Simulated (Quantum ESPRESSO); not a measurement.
# O K ELNES/XANES of Al2O3 (Corundum, R-3c) from DFT

Aim: the near-edge shape at the O K edge of Al2O3 (Corundum, R-3c), and what the core hole does to it.

Program: Quantum ESPRESSO 7.5. Level of theory: X-ray absorption near-edge structure, plane-wave PAW PBE, one-electron final states by a Lanczos continued fraction. Results are calculated unless marked as measured.

## (1) Starting point

The structure is trigonal, space group R-3c (No. 167). Conventional cell: a = 4.760 Å, b = 4.760 Å, c = 12.996 Å, α = 90.00°, β = 90.00°, γ = 120.00°. Nearest to Al lie 6 O at 1.85 to 1.97 Å. O has 4 Al at 1.85 to 1.97 Å nearest. Farther neighbours and most contacts between anions are not listed.

## (2) The field without a hole

A plain self-consistent run shows whether there is a gap, which decides the set-up of the core-hole run.

The PAW data sets are made with ld1.x, with reconstruction data.

The input, scf.in:

```
&control
   calculation='scf', prefix='x', pseudo_dir='../pp', outdir='tmp', tprnfor=.true.
/
&system
   ibrav=0, nat=10, ntyp=3, nbnd=29
   ecutwfc=50, ecutrho=360
   occupations='smearing', smearing='mv', degauss=0.015
/
&electrons
   conv_thr=1.0e-07, electron_maxstep=120
   mixing_beta=0.5
/
ATOMIC_SPECIES
Al 1.0 Al.pbe-nl-kjpaw.UPF
Oa 1.0 O.pbe-n-kjpaw.UPF
O 1.0 O.pbe-n-kjpaw.UPF
CELL_PARAMETERS angstrom
  2.38025000 1.37423798 4.33186667
  -2.38025000 1.37423798 4.33186667
  0.00000000 -2.74847596 4.33186667
ATOMIC_POSITIONS crystal
Al   0.85216000 0.85216000 0.85216000
Al   0.64784000 0.64784000 0.64784000
Al   0.14784000 0.14784000 0.14784000
Al   0.35216000 0.35216000 0.35216000
Oa   0.05668000 0.75000000 0.44332000
O    0.75000000 0.44332000 0.05668000
O    0.44332000 0.05668000 0.75000000
O    0.94332000 0.25000000 0.55668000
O    0.25000000 0.55668000 0.94332000
O    0.55668000 0.94332000 0.25000000
K_POINTS automatic
7 7 7 0 0 0
```

On the command line:

```sh
$ OMP_NUM_THREADS=1 mpirun --oversubscribe --bind-to none -np 8 pw.x -nk 8 -in scf.in > scf.out
```

The program printed:

```text
     [... banner and references ...]
using ibrav=0 with symmetry is DISCOURAGED, use correct ibrav instead

     G-vector sticks info
     --------------------

     Using Slab Decomposition

     bravais-lattice index     =            0
     lattice parameter (alat)  =       9.6947  a.u.
     unit-cell volume          =     573.7299 (a.u.)^3
     number of atoms/cell      =           10
     number of atomic types    =            3
     number of electrons       =        48.00
     number of Kohn-Sham states=           29
     kinetic-energy cutoff     =      50.0000  Ry
     charge density cutoff     =     360.0000  Ry
     scf convergence threshold =      1.0E-07
     mixing beta               =       0.5000
     number of iterations used =            8  plain     mixing
     Exchange-correlation= SLA  PW   PBX  PBC
                           (   1   4   3   4   0   0   0)

     celldm(1)=   9.694717  celldm(2)=   0.000000  celldm(3)=   0.000000
     celldm(4)=   0.000000  celldm(5)=   0.000000  celldm(6)=   0.000000

     crystal axes: (cart. coord. in units of alat)
               a(1) = (   0.463966   0.267871   0.844382 )
               a(2) = (  -0.463966   0.267871   0.844382 )
               a(3) = (   0.000000  -0.535742   0.844382 )

     reciprocal axes: (cart. coord. in units 2 pi/alat)
               b(1) = (  1.077665  0.622190  0.394766 )
               b(2) = ( -1.077665  0.622190  0.394766 )
               b(3) = (  0.000000 -1.244380  0.394766 )

     PseudoPot. #1 for Al:     Pseudo is Projector augmented-wave + core cor, Zval =  3.0

     ../pp/O.pbe-n-kjpaw.UPF
     Pseudo is Projector augmented-wave + core cor, Zval =  6.0
     Shape of augmentation charge: PSQ
     Using radial grid of 1095 points,  4 beta functions with:
                l(1) =   0
                l(2) =   0
                l(3) =   1
                l(4) =   1
     Q(r) pseudized with 0 coefficients

     ../pp/O.pbe-n-kjpaw.UPF
     Pseudo is Projector augmented-wave + core cor, Zval =  6.0
     Shape of augmentation charge: PSQ
     Using radial grid of 1095 points,  4 beta functions with:
                l(1) =   0
                l(2) =   0
                l(3) =   1
                l(4) =   1
     Q(r) pseudized with 0 coefficients

     atomic species   valence    mass     pseudopotential
     Al                3.00     1.00000     Al( 1.00)
     Oa                6.00     1.00000     O ( 1.00)
     O                 6.00     1.00000     O ( 1.00)

      2 Sym. Ops. (no inversion) found ( 1 have fractional translation)

   Cartesian axes

     site n.     atom                  positions (alat units)
         1        Al     tau(   1) = (  -0.0000000   0.0000000   2.1586450  )
         2        Al     tau(   2) = (   0.0000000  -0.0000000   1.6410728  )
         3        Al     tau(   3) = (  -0.0000000  -0.0000000   0.3745002  )
         4        Al     tau(   4) = (   0.0000000   0.0000000   0.8920724  )
         5        Oa     tau(   5) = (  -0.3216770  -0.0214190   1.0554772  )
         6        O      tau(   6) = (   0.1422891   0.2892900   1.0554772  )
         7        O      tau(   7) = (   0.1793879  -0.2678710   1.0554772  )
         8        O      tau(   8) = (   0.3216770   0.0214190   1.4776680  )
         9        O      tau(   9) = (  -0.1422891  -0.2892900   1.4776680  )
        10        O      tau(  10) = (  -0.1793879   0.2678710   1.4776680  )

     number of k points=   100  Marzari-Vanderbilt smearing, width (Ry)=  0.0150

     Number of k-points >= 100: set verbosity='high' to print them.

     Dense  grid:    66169 G-vectors     FFT dimensions: (  60,  60,  60)

     Smooth grid:    27349 G-vectors     FFT dimensions: (  48,  48,  48)

     Initial potential from superposition of free atoms

     starting charge      47.9908, renormalised to      48.0000
     Starting wfcs are   40 randomized atomic wfcs
     Checking if some PAW data can be deallocated...

     per-process dynamical memory:    69.9 Mb

     Self-consistent Calculation

     iteration #  1     ecut=    50.00 Ry     beta= 0.50
     Davidson diagonalization with overlap
     ethr =  1.00E-02,  avg # of iterations =  2.6

     total energy              =    -408.06095611 Ry
     estimated scf accuracy    <       2.53075790 Ry

     iteration #  2     ecut=    50.00 Ry     beta= 0.50
     Davidson diagonalization with overlap
     ethr =  5.27E-03,  avg # of iterations =  3.5

     total energy              =    -409.18303721 Ry
     estimated scf accuracy    <       0.09465628 Ry

     iteration #  3     ecut=    50.00 Ry     beta= 0.50
     Davidson diagonalization with overlap
     ethr =  1.97E-04,  avg # of iterations = 11.8

     total energy              =    -409.25932927 Ry
     estimated scf accuracy    <       0.17194761 Ry

     iteration #  4     ecut=    50.00 Ry     beta= 0.50
     Davidson diagonalization with overlap
     ethr =  1.97E-04,  avg # of iterations = 10.2

     total energy              =    -409.24499949 Ry
     estimated scf accuracy    <       0.67864594 Ry

     iteration #  5     ecut=    50.00 Ry     beta= 0.50
     Davidson diagonalization with overlap
     ethr =  1.97E-04,  avg # of iterations =  5.1

     total energy              =    -409.31259184 Ry
     estimated scf accuracy    <       0.02903692 Ry

[...]
c_bands:  1 eigenvalues not converged
[...]
c_bands:  1 eigenvalues not converged
     c_bands:  1 eigenvalues not converged
[...]
c_bands:  1 eigenvalues not converged
[...]
total energy              =    -409.33236635 Ry
[...]
iteration # 14     ecut=    50.00 Ry     beta= 0.50
     Davidson diagonalization with overlap
     ethr =  2.92E-08,  avg # of iterations =  1.0

     total energy              =    -409.33236068 Ry
     estimated scf accuracy    <       0.00001775 Ry

     iteration # 15     ecut=    50.00 Ry     beta= 0.50
     Davidson diagonalization with overlap
     ethr =  2.92E-08,  avg # of iterations =  1.1

     total energy              =    -409.33235875 Ry
     estimated scf accuracy    <       0.00000614 Ry

     iteration # 16     ecut=    50.00 Ry     beta= 0.50
     Davidson diagonalization with overlap
     ethr =  1.28E-08,  avg # of iterations =  3.2

     End of self-consistent calculation

     Number of k-points >= 100: set verbosity='high' to print the bands.

     the Fermi energy is     8.7913 ev

!    total energy              =    -409.33236180 Ry
     total all-electron energy =     -2846.984825 Ry
     estimated scf accuracy    <       0.00000005 Ry
     smearing contrib. (-TS)   =       0.00000000 Ry
     internal energy E=F+TS    =    -409.33236180 Ry

     The total energy is F=E-TS. E is the sum of the following terms:
     one-electron contribution =     -34.38631438 Ry
     hartree contribution      =      54.13971095 Ry
     xc contribution           =     -56.72403401 Ry
     ewald contribution        =    -176.22994619 Ry
     one-center paw contrib.   =    -196.13177817 Ry

     convergence has been achieved in  16 iterations

     Forces acting on atoms (cartesian axes, Ry/au):

     atom    1 type  1   force =     0.00000049    0.00000059   -0.00195500
     atom    2 type  1   force =     0.00000027    0.00000072    0.00195500
     atom    3 type  1   force =     0.00000007    0.00000006    0.00195195
     atom    4 type  1   force =     0.00000001    0.00000009   -0.00195195
     atom    5 type  2   force =    -0.00082629   -0.00143118   -0.00000000
     atom    6 type  3   force =    -0.00082074    0.00142502    0.00000167
     atom    7 type  3   force =     0.00164447    0.00000173   -0.00000167
     atom    8 type  3   force =     0.00082627    0.00143114   -0.00000000
     atom    9 type  3   force =     0.00082517   -0.00142852    0.00000022
     atom   10 type  3   force =    -0.00164972    0.00000036   -0.00000022

     Total force =     0.005619     Total SCF correction =     0.000295

     XML data file, charge density, pseudopotentials, collected wavefunctions

=------------------------------------------------------------------------------=
   JOB DONE.
=------------------------------------------------------------------------------=
```

Run time: 62 s. Hardware: 8 MPI ranks of Arm Neoverse V2, shared host; peak memory 0.13 GiB.

Absorbing atoms carry a label of their own (element plus a letter or digit), as the spectrum program needs them as separate species.

The mesh shows a gap of 6.21 eV, so the hole is first treated in a charged cell, without the excited electron.

## (3) Spectrum without a core hole, O atom 5

This cheap baseline ignores the attraction of the hole: it shows the absorber's empty states as they are in the ground state.

The absorber has 2 Al at 1.85 Å and 2 Al at 1.97 Å (4-fold, site symmetry 2).

The input, xspectra.in:

```
&input_xspectra
   calculation='xanes_dipole', edge='K'
   prefix='x', outdir='tmp', xiabs=2, xe0=10.8134
   xonly_plot=.false., x_save_file='xanes.sav'
   xniter=3000, xcheck_conv=20, xerror=0.005
   xcoordcrys=.false., xepsilon(1)=1, xepsilon(2)=0, xepsilon(3)=0
/
&plot
   xnepoint=413, xemin=-10, xemax=45, terminator=.true., cut_occ_states=.true.
   xgamma=0.4
/
&pseudos
   filecore='../O.wfc'
/
&cut_occ
   cut_desmooth=0.1, cut_stepl=0.05, cut_stepu=0.05, cut_ierror=1e-5
/
6 6 6 0 0 0
```

On the command line:

```sh
$ OMP_NUM_THREADS=1 mpirun --oversubscribe --bind-to none -np 8 xspectra.x -nk 8 -in xspectra.in > xspectra.out
```

The program printed:

```text
     [... banner and references ...]
Reading input_file

     calculation: xanes_dipole

     xepsilon  [cartesian coordinates]:   1.000000   0.000000   0.000000

     xonly_plot: FALSE
        => complete calculation: Lanczos + spectrum plot

     filecore (core-wavefunction file): ../O.wfc

     main plot parameters:
        cut_occ_states: TRUE
        gamma_mode:  constant
        -> using xgamma [eV]:  0.40
        xemin [eV]: -10.00
        xemax [eV]:  45.00
        xnepoint:  413
        xe0 [eV]:  10.813400 (energy zero read in input file)

[...]
Results of STEP 1 successfully written in x_save_file
     x_save_file name:
     ->  xanes.sav
     x_save_file version:  2

     ... End STEP 1 ...

     ... Begin STEP 2 ...

     The spectrum is calculated using the following parameters:
        xe0 [eV]:   10.8134
        the occupied states are elimintate from the spectrum
        xemin [eV]: -10.00
        xemax [eV]:  45.00
        xnepoint:  413
        constant broadening parameter [eV]:    0.400
        Core level energy [eV]:  -543.1
         (from electron binding energy of neutral atoms in X-ray data booklet)

     Cross-section successfully written in xanes.dat

     ... End STEP 2 ...

                                END JOB XSpectra
```

It took 93 s on 8 MPI ranks; peak memory 0.09 GiB.

The O K spectrum, O atom 5, no core hole (energy from the lowest empty level; intensity scaled to a mean of 1 over the first 20 eV; the points at xe0, where the cut of filled states can leave a spike, are interpolated; polarised curves are means over the symmetry-equivalent atoms):

```
E (eV)  isotropic  ε ⊥ c  ε ∥ c
 -2.00       0.03   0.03   0.03
 -1.25       0.04   0.04   0.04
 -0.50       0.05   0.05   0.05
  0.25       0.08   0.08   0.08
  1.00       0.13   0.13   0.13
  1.75       0.25   0.26   0.23
  2.50       0.44   0.45   0.43
  3.25       0.83   0.85   0.79
  4.00       1.17   1.23   1.04
  4.75       1.28   1.35   1.14
  5.50       1.36   1.39   1.30
  6.25       1.61   1.70   1.44
  7.00       2.07   2.22   1.77
  7.75       2.25   2.18   2.39
  8.50       2.64   2.25   3.42
  9.25       2.68   2.41   3.24
 10.00       1.80   1.69   2.02
 10.75       1.02   0.94   1.18
 11.50       0.78   0.81   0.73
 12.25       0.64   0.72   0.48
 13.00       0.51   0.61   0.31
 13.75       0.59   0.72   0.32
 14.50       0.56   0.67   0.35
 15.25       0.56   0.63   0.43
 16.00       0.62   0.66   0.56
 16.75       0.56   0.56   0.58
 17.50       0.60   0.53   0.73
 18.25       0.58   0.51   0.72
 19.00       0.54   0.53   0.58
 19.75       0.44   0.45   0.41
 20.50       0.43   0.42   0.44
 21.25       0.66   0.66   0.67
 22.00       0.83   0.85   0.77
 22.75       0.96   1.04   0.80
 23.50       0.90   0.93   0.85
 24.25       0.80   0.79   0.82
 25.00       0.67   0.69   0.62
 25.75       0.53   0.56   0.45
 26.50       0.46   0.52   0.35
 27.25       0.42   0.51   0.26
 28.00       0.48   0.57   0.29
 28.75       0.48   0.55   0.35
 29.50       0.49   0.55   0.37
 30.25       0.49   0.55   0.38
 31.00       0.54   0.59   0.44
 31.75       0.58   0.60   0.56
```

Main maxima below 24 eV (height): 7.6 eV (2.28), 8.8 eV (2.96), 16.1 eV (0.63), 17.6 eV (0.60) and 22.9 eV (0.97). A K edge sees empty p states on the absorber.

## (4) Another broadening

The final state's lifetime shortens with energy, so measured features broaden above the edge; the saved Lanczos coefficients are redrawn with a width that grows.

The input, xspectra_plot.in:

```
&input_xspectra
   calculation='xanes_dipole', edge='K'
   prefix='x', outdir='tmp', xiabs=2, xe0=10.8134
   xonly_plot=.true., x_save_file='xanes.sav'
   xniter=3000, xcheck_conv=20, xerror=0.005
   xcoordcrys=.false., xepsilon(1)=1, xepsilon(2)=0, xepsilon(3)=0
/
&plot
   xnepoint=413, xemin=-10, xemax=45, terminator=.true., cut_occ_states=.true.
   gamma_mode='variable', gamma_energy(1)=4, gamma_energy(2)=25, gamma_value(1)=0.3, gamma_value(2)=2.5
/
&pseudos
   filecore='../O.wfc'
/
&cut_occ
   cut_desmooth=0.1, cut_stepl=0.05, cut_stepu=0.05, cut_ierror=1e-5
/
6 6 6 0 0 0
```

On the command line:

```sh
$ OMP_NUM_THREADS=1 xspectra.x -in xspectra_plot.in > xspectra_plot.out
```

The program printed:

```text
     [... banner and references ...]
Reading input_file
     -------------------------------------------------------------------------

     calculation: xanes_dipole

     xonly_plot: TRUE
        => only the spectrum plot

     main plot parameters:
        cut_occ_states: TRUE
        gamma_mode:  variable
        -> first, constant up to point ( 4.00, 0.30) [eV]
        -> then, linear up to point (25.00, 2.50) [eV]
        -> finally, constant up to xemax
        xemin [eV]: -10.00
        xemax [eV]:  45.00
        xnepoint:  413
[...]
xemin [eV]: -10.00
        xemax [eV]:  45.00
        xnepoint:  413
        energy-dependent broadening parameter:
         -> first, constant up to point ( 4.00, 0.30) [eV]
         -> then, linear up to point (25.00, 2.50) [eV]
         -> finally, constant up to xemax
        Core level energy [eV]:  -543.1
         (from electron binding energy of neutral atoms in X-ray data booklet)

     Cross-section successfully written in xanes.dat

     -------------------------------------------------------------------------
                                END JOB XSpectra
     -------------------------------------------------------------------------
[key lines of the parts left out:]
Fermi level [eV]:   7.7100
```

The job ended after 7.9 s (1 MPI rank; peak memory 0.05 GiB).

With a Lorentzian half width 0.3 eV up to 4 eV, rising linearly to 2.5 eV at 25 eV (counted from xe0, 3.1 eV below the zero used here), the maxima are 8.7 eV (2.18) and 22.9 eV (0.70).

## (5) Reference energy of the cell

The photon energy needs a difference of total energies, so the cell and mesh of the coming hole run are first run without a hole.

The input, scf.in:

```
&control
   calculation='scf', prefix='x', pseudo_dir='../pp', outdir='tmp', tprnfor=.true.
/
&system
   ibrav=0, nat=10, ntyp=2, nbnd=28
   ecutwfc=50, ecutrho=360
   occupations='fixed'
/
&electrons
   conv_thr=1.0e-07, electron_maxstep=120
   mixing_beta=0.5
/
ATOMIC_SPECIES
Al 1.0 Al.pbe-nl-kjpaw.UPF
O 1.0 O.pbe-n-kjpaw.UPF
CELL_PARAMETERS angstrom
  -2.38025000 4.12271393 0.00000000
  2.38025000 4.12271393 0.00000000
  -2.38025000 -1.37423798 -4.33186667
ATOMIC_POSITIONS crystal
Al   0.85216000 0.29568000 0.44352000
Al   0.64784000 0.70432000 0.05648000
Al   0.14784000 0.70432000 0.55648000
Al   0.35216000 0.29568000 0.94352000
O    0.75000000 0.80668000 0.75000000
O    0.44332000 0.50000000 0.75000000
O    0.05668000 0.19332000 0.75000000
O    0.25000000 0.19332000 0.25000000
O    0.55668000 0.50000000 0.25000000
O    0.94332000 0.80668000 0.25000000
K_POINTS automatic
5 5 5 0 0 0
```

On the command line:

```sh
$ OMP_NUM_THREADS=1 mpirun --oversubscribe --bind-to none -np 8 pw.x -nk 8 -in scf.in > scf.out
```

The program printed:

```text
     [... banner and references ...]
[banner, memory and clock lines left out]
using ibrav=0 with symmetry is DISCOURAGED, use correct ibrav instead

     G-vector sticks info

     bravais-lattice index     =            0
     lattice parameter (alat)  =       8.9960  a.u.
     unit-cell volume          =     573.7299 (a.u.)^3
     number of atoms/cell      =           10
     number of atomic types    =            2
     number of electrons       =        48.00
[...]
Forces acting on atoms (cartesian axes, Ry/au):

     atom    1 type  1   force =     0.00000000    0.00000000   -0.00194509
     atom    2 type  1   force =     0.00000000    0.00000000    0.00194509
     atom    3 type  1   force =    -0.00000000    0.00000000    0.00194509
[...]
atom    9 type  2   force =     0.00078931   -0.00136712    0.00000000
     atom   10 type  2   force =    -0.00157862   -0.00000000   -0.00000000

     Total force =     0.005485     Total SCF correction =     0.000050

     XML data file, charge density, pseudopotentials, collected wavefunctions
[key lines of the parts left out:]
!    total energy              =    -409.33236172 Ry
convergence has been achieved in  17 iterations
```

Wall time 18 s (8 MPI ranks); peak memory 0.11 GiB.

Reference energy: -38735.202 eV with the cores included.

(Part 1 of 4 ends here.)

[Banner, clock and machine lines of the logs are left out without a mark of their own.]

[Logs are printed without paths, hosts, clocks, repeated set-up lines and the standing remarks that a program may print on its own settings, such as how far it seeks lower states.]

[Hosts, paths, dates, database ids (printed as entryN), source tags and the programs' standing remarks are cut or masked in the printed files.]

[Lists of maxima count a maximum above −3 eV only where it reaches 4 % of the highest in the window and stands out from its surroundings by 2 % of it (1.5 % where it reaches 55 %); shoulders and weaker maxima are passed over, and of the rest the first, up to two pre-edge ones and the few strongest are named.]
